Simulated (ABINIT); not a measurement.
# CaO (P6_3/mmc): a self-consistent loop beyond G0W0, cycle by cycle, part 3 of 3

Aim: iterate the self-energy on CaO (P6_3/mmc) and follow the gap from cycle to cycle.

ABINIT 10.8.3; LDA and many-body steps on it, plane waves. Known limits of the many-body steps: not at the basis limit; coarse k mesh.

So far. Step 10 (evGW, cycle 1): Against G0W0 in ABINIT (3×3×2 mesh, 59 bands, screening to 106.1 eV, Godby-Needs plasmon pole), the gap moves by +0.906 eV. Step 13 (evGW, cycle 2): Against the cycle before, the gap moves by +0.104 eV.

## (15) Screening, 3×3×2 mesh, 59 bands, screening to 106.1 eV

This step: RPA screening on LDA from quasiparticle energies, plane waves, norm-conserving pseudopotentials.

run.abi reads:

```
acell 3*1.0 Angstrom
rprim 
  3.991975824494 -0.000000000024 0.000000000000
  -1.995987912227 3.457152475317 0.000000000000
  0.000000000000 0.000000000000 4.784840010000
ntypat 2
znucl 20 8
natom 4
typat 1 1 2 2
xred 
  0.333333333333 0.666666666667 0.750000000000
  0.666666666667 0.333333333333 0.250000000000
  0.333333333333 0.666666666667 0.250000000000
  0.666666666667 0.333333333333 0.750000000000
pp_dirpath "pseudos"
pseudos "Ca.upf, O.upf"
ecut 36
ngkpt 3 3 2
nshiftk 1
shiftk 0 0 0
kptopt 1
chksymbreak 0
istwfk *1
occopt 1
irdwfk 1
optdriver 3
nband 59
ecuteps 3.9
inclvkb 2
awtr 1
symchi 1
irdqps 1
gwcalctyp 10
nqptdm 5
qptdm 
  0.3333333333 0.0000000000 0.0000000000
  0.3333333333 0.3333333333 0.0000000000
  0.0000000000 0.0000000000 0.5000000000
  0.3333333333 0.0000000000 0.5000000000
  0.3333333333 0.3333333333 0.5000000000
indata_prefix "in"
outdata_prefix "out"
tmpdata_prefix "tmp"
```

mrgscr.stdin reads:

```
2
merged
q0_SCR
out_SCR
1
```

Started as:

```bash
OMP_NUM_THREADS=1 mpirun -n 8 abinit run.abi > log; mrgscr < mrgscr.stdin
```

Numbers of over 12 decimals in the logs are rounded to 6 here.

The program printed:

```text
.Version 10.8.3 of ABINIT. v10.8.2 released Aug 2026.

 Symmetries : space group P6_3/m m c (#194); Bravais hP (primitive hexag.)
[... echo of the input left out ...]
== DATASET  1 ==================================================================
-   mpi_nproc: 8, omp_nthreads: 1 (-1 if OMP is not activated)

--- !DatasetInfo
iteration_state: {dtset: 1, }
dimensions: {natom: 4, nkpt: 6, mband: 59, nsppol: 1, nspinor: 1, nspden: 1, mpw: 4632, }
cutoff_energies: {ecut:  36.0, pawecutdg:  -1.0, }
[...]
q-point number  1        q = ( 0.333333, 0.000000, 0.000000) [r.l.u.]
--------------------------------------------------------------------------------
[... chi0 elements left out ...]
  Average fulfillment of the sum rule on Im[epsilon] for q-point    2 :     60.73  [%]

--------------------------------------------------------------------------------
  q-point number  2        q = ( 0.333333, 0.333333, 0.000000) [r.l.u.]
--------------------------------------------------------------------------------
[... chi0 elements left out ...]
  Average fulfillment of the sum rule on Im[epsilon] for q-point    3 :     55.60  [%]

 [... 3 further q-points ...]
```

It took 4 s on 8 MPI ranks of Arm Neoverse V1, shared host; peak memory 1 GiB.

Numbers from this step:

* plasma frequency: 25.85 eV
* plane waves in the screening matrix: 159

This screening reads the quasiparticle levels of the cycle before.

## (16) evGW, cycle 3

This step: evGW on LDA, plane waves, norm-conserving pseudopotentials.

run.abi, as its differences from that of step 15:

```diff
@@ -25,12 +25,10 @@
 irdwfk 1
-optdriver 3
+optdriver 4
 nband 59
-ecuteps 3.9
-inclvkb 2
-awtr 1
-symchi 1
-irdqps 1
 gwcalctyp 10
-nqptdm 5
-qptdm 
+ecutsigx 36
+symsigma 1
+nkptgw 6
+kptgw 
+  0.0000000000 0.0000000000 0.0000000000
   0.3333333333 0.0000000000 0.0000000000
@@ -40,2 +38,13 @@
   0.3333333333 0.3333333333 0.5000000000
+bdgw 
+  11 28
+  11 28
+  11 28
+  11 28
+  11 28
+  11 28
+ecuteps 3.9
+irdscr 1
+ppmodel 1
+irdqps 1
 indata_prefix "in"
```

Started as:

```bash
OMP_NUM_THREADS=1 mpirun -n 8 abinit run.abi > log
```

The program printed:

```text
.Version 10.8.3 of ABINIT. v10.8.2 released Aug 2026.

 Symmetries : space group P6_3/m m c (#194); Bravais hP (primitive hexag.)
[... echo of the input left out ...]
== DATASET  1 ==================================================================
-   mpi_nproc: 8, omp_nthreads: 1 (-1 if OMP is not activated)

--- !DatasetInfo
iteration_state: {dtset: 1, }
dimensions: {natom: 4, nkpt: 6, mband: 59, nsppol: 1, nspinor: 1, nspden: 1, mpw: 4632, }
cutoff_energies: {ecut:  36.0, pawecutdg:  -1.0, }
[...]
.  kptgw no:  4; Maximum DeltaE = (  -0.008   0.000) for band index: 13
.  kptgw no:  5; Maximum DeltaE = (   0.008  -0.000) for band index:  1
.  kptgw no:  6; Maximum DeltaE = (   0.006   0.000) for band index: 17

== END DATASET(S) ==============================================================
================================================================================

 -outvars: echo values of variables after computation  --------
           etotal      0.0000000000E+00
            nband          59
             nkpt           6
          spgroup         194
 [... the other variables as echoed above ...]

 Calculation completed.
```

Elapsed: 16 s, on 8 MPI ranks; peak memory 2.2 GiB.

This step gave:

```yaml
quasiparticle_gap_on_the_mesh: 5.566 eV
gap_of_the_density_functional_on_the_mesh: 3.023 eV
k_of_the_valence_top: 0, 0, 0
k_of_the_conduction_bottom: 0, 0, 0
least_direct_quasiparticle_gap_on_the_computed_points: 5.566 eV
```

Against the cycle before, the gap moves by +0.016 eV.

## (17) Screening, 3×3×2 mesh, 59 bands, screening to 106.1 eV

This step: RPA screening on LDA, plane waves, norm-conserving pseudopotentials.

run.abi reads:

```
acell 3*1.0 Angstrom
rprim 
  3.991975824494 -0.000000000024 0.000000000000
  -1.995987912227 3.457152475317 0.000000000000
  0.000000000000 0.000000000000 4.784840010000
ntypat 2
znucl 20 8
natom 4
typat 1 1 2 2
xred 
  0.333333333333 0.666666666667 0.750000000000
  0.666666666667 0.333333333333 0.250000000000
  0.333333333333 0.666666666667 0.250000000000
  0.666666666667 0.333333333333 0.750000000000
pp_dirpath "pseudos"
pseudos "Ca.upf, O.upf"
ecut 36
ngkpt 3 3 2
nshiftk 1
shiftk 0 0 0
kptopt 1
chksymbreak 0
istwfk *1
occopt 1
irdwfk 1
optdriver 3
nband 59
ecuteps 3.9
inclvkb 2
awtr 1
symchi 1
gwcalctyp 10
mbpt_sciss 3.168 eV
nqptdm 1
qptdm 
  0 0 0
indata_prefix "in"
outdata_prefix "out"
tmpdata_prefix "tmp"
```

The program printed:

```text
.Version 10.8.3 of ABINIT. v10.8.2 released Aug 2026.

 Symmetries : space group P6_3/m m c (#194); Bravais hP (primitive hexag.)
[... echo of the input left out ...]
== DATASET  1 ==================================================================
-   mpi_nproc: 8, omp_nthreads: 1 (-1 if OMP is not activated)

--- !DatasetInfo
iteration_state: {dtset: 1, }
dimensions: {natom: 4, nkpt: 6, mband: 59, nsppol: 1, nspinor: 1, nspden: 1, mpw: 4632, }
cutoff_energies: {ecut:  36.0, pawecutdg:  -1.0, }
[...]
[... chi0 elements left out ...]
 For q-point:  0.000010 0.000020 0.000030
  dielectric constant =   2.7868
  dielectric constant without local fields =   3.0352

  Average fulfillment of the sum rule on Im[epsilon] for q-point    1 :     47.89  [%]
[... wings left out ...]
== END DATASET(S) ==============================================================
================================================================================

 -outvars: echo values of variables after computation  --------
           etotal      0.0000000000E+00
            nband          59
             nkpt           6
          spgroup         194
 [... the other variables as echoed above ...]

 Calculation completed.
```

Elapsed: 4 s, on 8 MPI ranks; peak memory 1.1 GiB.

Numbers from this step:

```yaml
eps_infinity_with_local_fields_on_this_mesh_along_the_program_s_q_direction: 2.787
the_same_without_local_fields: 3.035
plasma_frequency: 25.85 eV
plane_waves_in_the_screening_matrix: 159
```

This screening uses the functional's bands under a rigid shift, the mean opening of the cycle before.

## (18) Screening, 3×3×2 mesh, 59 bands, screening to 106.1 eV

This step: RPA screening on LDA from quasiparticle energies, plane waves, norm-conserving pseudopotentials.

run.abi, as its differences from that of step 17:

```diff
@@ -31,7 +31,11 @@
 symchi 1
+irdqps 1
 gwcalctyp 10
-mbpt_sciss 3.168 eV
-nqptdm 1
+nqptdm 5
 qptdm 
-  0 0 0
+  0.3333333333 0.0000000000 0.0000000000
+  0.3333333333 0.3333333333 0.0000000000
+  0.0000000000 0.0000000000 0.5000000000
+  0.3333333333 0.0000000000 0.5000000000
+  0.3333333333 0.3333333333 0.5000000000
 indata_prefix "in"
```

mrgscr.stdin is that of step 15.

Started as:

```bash
OMP_NUM_THREADS=1 mpirun -n 8 abinit run.abi > log; mrgscr < mrgscr.stdin
```

The program printed:

```text
.Version 10.8.3 of ABINIT. v10.8.2 released Aug 2026.

 Symmetries : space group P6_3/m m c (#194); Bravais hP (primitive hexag.)
[... echo of the input left out ...]
== DATASET  1 ==================================================================
-   mpi_nproc: 8, omp_nthreads: 1 (-1 if OMP is not activated)

--- !DatasetInfo
iteration_state: {dtset: 1, }
dimensions: {natom: 4, nkpt: 6, mband: 59, nsppol: 1, nspinor: 1, nspden: 1, mpw: 4632, }
cutoff_energies: {ecut:  36.0, pawecutdg:  -1.0, }
[...]
q-point number  1        q = ( 0.333333, 0.000000, 0.000000) [r.l.u.]
--------------------------------------------------------------------------------
[... chi0 elements left out ...]
  Average fulfillment of the sum rule on Im[epsilon] for q-point    2 :     60.76  [%]

--------------------------------------------------------------------------------
  q-point number  2        q = ( 0.333333, 0.333333, 0.000000) [r.l.u.]
--------------------------------------------------------------------------------
[... chi0 elements left out ...]
  Average fulfillment of the sum rule on Im[epsilon] for q-point    3 :     55.63  [%]

 [... 3 further q-points ...]
```

Wall time 4 s (8 MPI ranks); peak memory 1 GiB.

Numbers from this step:

```
plasma frequency                    : 25.85 eV
plane waves in the screening matrix : 159
```

This screening reads the quasiparticle levels of the cycle before.

## (19) evGW, cycle 4

This step: evGW on LDA, plane waves, norm-conserving pseudopotentials.

run.abi, as its differences from that of step 18:

```diff
@@ -25,12 +25,10 @@
 irdwfk 1
-optdriver 3
+optdriver 4
 nband 59
-ecuteps 3.9
-inclvkb 2
-awtr 1
-symchi 1
-irdqps 1
 gwcalctyp 10
-nqptdm 5
-qptdm 
+ecutsigx 36
+symsigma 1
+nkptgw 6
+kptgw 
+  0.0000000000 0.0000000000 0.0000000000
   0.3333333333 0.0000000000 0.0000000000
@@ -40,2 +38,13 @@
   0.3333333333 0.3333333333 0.5000000000
+bdgw 
+  11 28
+  11 28
+  11 28
+  11 28
+  11 28
+  11 28
+ecuteps 3.9
+irdscr 1
+ppmodel 1
+irdqps 1
 indata_prefix "in"
```

Started as:

```bash
OMP_NUM_THREADS=1 mpirun -n 8 abinit run.abi > log
```

The program printed:

```text
.Version 10.8.3 of ABINIT. v10.8.2 released Aug 2026.

 Symmetries : space group P6_3/m m c (#194); Bravais hP (primitive hexag.)
[... echo of the input left out ...]
== DATASET  1 ==================================================================
-   mpi_nproc: 8, omp_nthreads: 1 (-1 if OMP is not activated)

--- !DatasetInfo
iteration_state: {dtset: 1, }
dimensions: {natom: 4, nkpt: 6, mband: 59, nsppol: 1, nspinor: 1, nspden: 1, mpw: 4632, }
cutoff_energies: {ecut:  36.0, pawecutdg:  -1.0, }
[...]
.  kptgw no:  4; Maximum DeltaE = (   0.001  -0.000) for band index: 17
.  kptgw no:  5; Maximum DeltaE = (  -0.001   0.000) for band index: 15
.  kptgw no:  6; Maximum DeltaE = (   0.001   0.000) for band index: 17

== END DATASET(S) ==============================================================
================================================================================

 -outvars: echo values of variables after computation  --------
           etotal      0.0000000000E+00
            nband          59
             nkpt           6
          spgroup         194
 [... the other variables as echoed above ...]

 Calculation completed.
```

It took 16 s on 8 MPI ranks; peak memory 2.2 GiB; 2.2 min of CPU time.

This step gave:

```yaml
quasiparticle_gap_on_the_mesh: 5.568 eV
gap_of_the_density_functional_on_the_mesh: 3.023 eV
k_of_the_valence_top: 0, 0, 0
k_of_the_conduction_bottom: 0, 0, 0
least_direct_quasiparticle_gap_on_the_computed_points: 5.568 eV
```

Against the cycle before, the gap moves by +0.002 eV.

## (20) The runs together

Times are wall times on 8 MPI ranks of Arm Neoverse V1, shared host, good to a factor of about two. A run's time includes the screening step that it read.

```
           run   mesh  bands  screening cutoff (eV)  DFT gap (eV)  gap on the mesh (eV)  direct (eV)  ε∞ used   time
          G0W0  3×3×2     59                  106.1         3.023                 4.540        4.540     3.46  8.4 s
evGW0, cycle 1  3×3×2     59                  106.1         3.023                 4.851        4.851     3.46   22 s
evGW0, cycle 2  3×3×2     59                  106.1         3.023                 4.816        4.816     3.46   22 s
evGW0, cycle 3  3×3×2     59                  106.1         3.023                 4.809        4.809     3.46   22 s
 evGW, cycle 1  3×3×2     59                  106.1         3.023                 5.446        5.446     2.91   24 s
 evGW, cycle 2  3×3×2     59                  106.1         3.023                 5.550        5.550     2.80   24 s
 evGW, cycle 3  3×3×2     59                  106.1         3.023                 5.566        5.566     2.79   24 s
 evGW, cycle 4  3×3×2     59                  106.1         3.023                 5.568        5.568     2.79   24 s
```

## (21) What came out

* G0W0: 4.540 eV
* evGW0, cycle 1: 4.851 eV
* evGW0, cycle 2: 4.816 eV
* evGW0, cycle 3: 4.809 eV
* evGW, cycle 1: 5.446 eV
* evGW, cycle 2: 5.550 eV
* evGW, cycle 3: 5.566 eV
* evGW, cycle 4: 5.568 eV
* known limits: not at the basis limit; coarse k mesh

Only the bands that the input lists are updated; the others, empty or deep, keep the functional's energies or take a rigid shift. The evGW loop starts from the last levels of evGW0, so its cycles and time come on top of those. evGW0 ends at 4.81 eV, +0.27 eV from G0W0, after 3 cycles that took 49 s beside the first screening; the last moved the gap by 0.007 eV. evGW ends at 5.57 eV, +1.03 eV from G0W0, after 4 cycles that took 97 s beside the first screening; the last moved the gap by 0.002 eV. The first cycle of evGW0 takes the full correction, without the factor Z, so it overshoots the one-shot value. Bands and cutoff are finite, so the gap is not at the basis limit. The miss can reach some tenths of an eV and take either sign; the mesh is an error of its own. The 3×3×2 mesh is coarse for this cell, which bears on the long-range parts of exchange and screening. In the updated screening the q = 0 part is built from Kohn-Sham bands under a rigid shift, the other q from the quasiparticle levels.

[Paths, hosts, dates, memory and timing lines, banners, echoed tables and standing remarks are left out of the program output.]

[Logs are printed without paths, hosts, clocks, repeated set-up lines and the standing remarks that a program may print on its own settings, such as how far it seeks lower states.]

[Runs of the session that timed out or met a known fault of the program may be left out.]

[Hosts, paths, dates, database ids (printed as entryN), source tags and the programs' standing remarks are cut or masked in the printed files.]

[G0W0 gaps are taken among the corrected bands and points alone; a level outside them can change the order at an edge.]

[Where the unnamed code stands beside ABINIT at settings called matched, ABINIT's density can come from a denser mesh and the files from another edition; pairs whose starting gaps differed by over 0.03 eV were left out, so agreement reads better than it is.]
